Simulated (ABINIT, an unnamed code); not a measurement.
**A GW run on TaAlO4 (Cmmm) in ABINIT, with inputs changed**

A base run on TaAlO4 (Cmmm), then changed inputs.

Calculated with ABINIT 10.8.3; LDA and many-body steps on it, plane waves.

Most raw output is cut from this account.

### 1. The structure

Symmetry: Cmmm, No. 65, orthorhombic system. The conventional cell has a = 6.449 Å, b = 6.560 Å, c = 3.014 Å, α = 90.00°, β = 90.00°, γ = 90.00°. Nearest to Ta lie 6 O at 1.99 to 2.00 Å. Nearest to Al lie 6 O at 1.95 to 1.96 Å. Nearest to O lie 2 Al at 1.95 Å and 1 Ta at 1.99 Å. O has 1 Al at 1.96 Å and 2 Ta at 2.00 Å nearest. Farther neighbours and most contacts between anions are not listed.

Structure file:

```cif
data_structure
_symmetry_space_group_name_H-M 'P 1'
_symmetry_Int_Tables_number 1
_cell_length_a 4.5994
_cell_length_b 4.5994
_cell_length_c 3.0139
_cell_angle_alpha 90.000
_cell_angle_beta 90.000
_cell_angle_gamma 90.980
_cell_volume 63.75
loop_
_atom_site_label
_atom_site_type_symbol
_atom_site_fract_x
_atom_site_fract_y
_atom_site_fract_z
_atom_site_occupancy
Ta1 Ta 0.00000 0.00000 0.00000 1
Al2 Al 0.50000 0.50000 0.50000 1
O3 O 0.69180 0.69180 0.00000 1
O4 O 0.79844 0.20156 0.50000 1
O5 O 0.20156 0.79844 0.50000 1
O6 O 0.30820 0.30820 0.00000 1
```

The cell and positions are those that the Materials Project relaxed with its own functionals (PBE, PBE+U or r2SCAN), kept fixed. Spin-orbit coupling is left out unless a step names it.

### 2. Screening, 2×2×4 mesh, 62 bands, screening to 114.3 eV

This step: ABINIT 10.8.3; RPA screening on LDA, plane waves, norm-conserving pseudopotentials.

The RPA dielectric matrix is built and inverted for each q.

The input, run.abi:

```
acell 3*1.0 Angstrom
rprim 
  3.224356000000 -3.279989000000 0.000000000000
  3.224356000000 3.279989000000 0.000000000000
  0.000000000000 0.000000000000 3.013948000000
ntypat 3
znucl 73 13 8
natom 6
typat 1 2 3 3 3 3
xred 
  0.000000000000 0.000000000000 0.000000000000
  0.500000000000 0.500000000000 0.500000000000
  0.691802000000 0.691802000000 0.000000000000
  0.798437000000 0.201563000000 0.500000000000
  0.201563000000 0.798437000000 0.500000000000
  0.308198000000 0.308198000000 0.000000000000
pp_dirpath "pseudos"
pseudos "Ta.upf, Al.upf, O.upf"
ecut 36
ngkpt 2 2 4
nshiftk 1
shiftk 0 0 0
kptopt 1
chksymbreak 0
istwfk *1
occopt 1
irdwfk 1
optdriver 3
nband 62
ecuteps 4.2
inclvkb 2
awtr 1
symchi 1
indata_prefix "in"
outdata_prefix "out"
tmpdata_prefix "tmp"
```

The run is started by

```
$ OMP_NUM_THREADS=1 mpirun -n 4 abinit run.abi > log
```

The job ended after 23 s (4 MPI ranks of Intel Xeon Platinum 8488C (Sapphire Rapids), shared host; peak memory 0.97 GiB).

This step gave:

```
ε∞ with local fields, on this mesh, along the program's q direction : 5.463
the same without local fields                                       : 5.856
plasma frequency                                                    : 29.41 eV
plane waves in the screening matrix                                 : 181
```

Local fields lower ε∞ by 7 %. On a Γ-centred mesh this coarse the value itself is usually too large, while a short band sum pulls it down.

### 3. Base

The self-energy is evaluated for the states that the input lists, and the levels follow from it, in one-shot runs by the linearised quasiparticle equation.

This step: G0W0 on LDA, plane waves, norm-conserving pseudopotentials.

run.abi, as its differences from that of step 2:

```diff
@@ -27,8 +27,15 @@
 irdwfk 1
-optdriver 3
+optdriver 4
 nband 62
+gwcalctyp 0
+ecutsigx 36
+symsigma 1
+nkptgw 1
+kptgw 
+  0.0000000000 0.0000000000 0.0000000000
+bdgw 
+  19 22
 ecuteps 4.2
-inclvkb 2
-awtr 1
-symchi 1
+irdscr 1
+ppmodel 1
 indata_prefix "in"
```

The job ended after 3.9 s (4 MPI ranks; peak memory 0.66 GiB).

This step gave:

* G0W0 gap on the points computed: 3.635 eV
* starting gap on the mesh: 1.715 eV
* k of the valence top: 0, 0, 0
* k of the conduction bottom: 0, 0, 0
* Z at the valence top: 0.783
* Z at the conduction bottom: 0.828
* least direct G0W0 gap on the computed points: 3.635 eV

The gap on the mesh goes from 1.72 eV to 3.63 eV, a correction of +1.92 eV.

### 4. Exchange cutoff of one hartree

run.abi, as its differences from that of step 3:

```diff
@@ -30,3 +30,3 @@
 gwcalctyp 0
-ecutsigx 36
+ecutsigx 1
 symsigma 1
```

It took 2.9 s on 4 MPI ranks; peak memory 0.14 GiB; 11 s of CPU time.

The run ended normally, though the input holds a fault or crude settings.

The fault put into this input: exchange cutoff of one hartree. It printed a gap of 1.34 eV, an artefact of the input.

### 5. Side by side

Times are wall times on 4 MPI ranks of Intel Xeon Platinum 8488C (Sapphire Rapids), shared host, good to a factor of about two. A run's time includes the screening step that it read.

```
 run   mesh  bands  screening cutoff (eV)  DFT gap (eV)  gap on the mesh (eV)  direct (eV)  ε∞ used  time
base  2×2×4     62                  114.3         1.715                 3.635        3.635     5.46  27 s
```

### 6. Outcome

```yaml
base: 3.635 eV
known_limits: not at the basis limit; no spin-orbit coupling; coarse k mesh
```

What this shows: Bands and cutoff are finite, so the gap is not at the basis limit. The miss can reach some tenths of an eV and take either sign; the mesh is an error of its own. In the G0W0 run levels were corrected at 1 k point alone, so a gap called «on the mesh» is the least over those, and an edge elsewhere would be missed. The 2×2×4 mesh is coarse for this cell, which bears on the long-range parts of exchange and screening. The many-body steps are scalar-relativistic: spin-orbit coupling is not in them.

[Paths, hosts, dates, memory and timing lines, banners, echoed tables and standing remarks are left out of the program output.]

[Logs are printed without paths, hosts, clocks, repeated set-up lines and the standing remarks that a program may print on its own settings, such as how far it seeks lower states.]

[Runs of the session that timed out or met a known fault of the program may be left out.]

[Hosts, paths, dates, database ids (printed as entryN), source tags and the programs' standing remarks are cut or masked in the printed files.]

[G0W0 gaps are taken among the corrected bands and points alone; a level outside them can change the order at an edge.]

[Where the unnamed code stands beside ABINIT at settings called matched, ABINIT's density can come from a denser mesh and the files from another edition; pairs whose starting gaps differed by over 0.03 eV were left out, so agreement reads better than it is.]
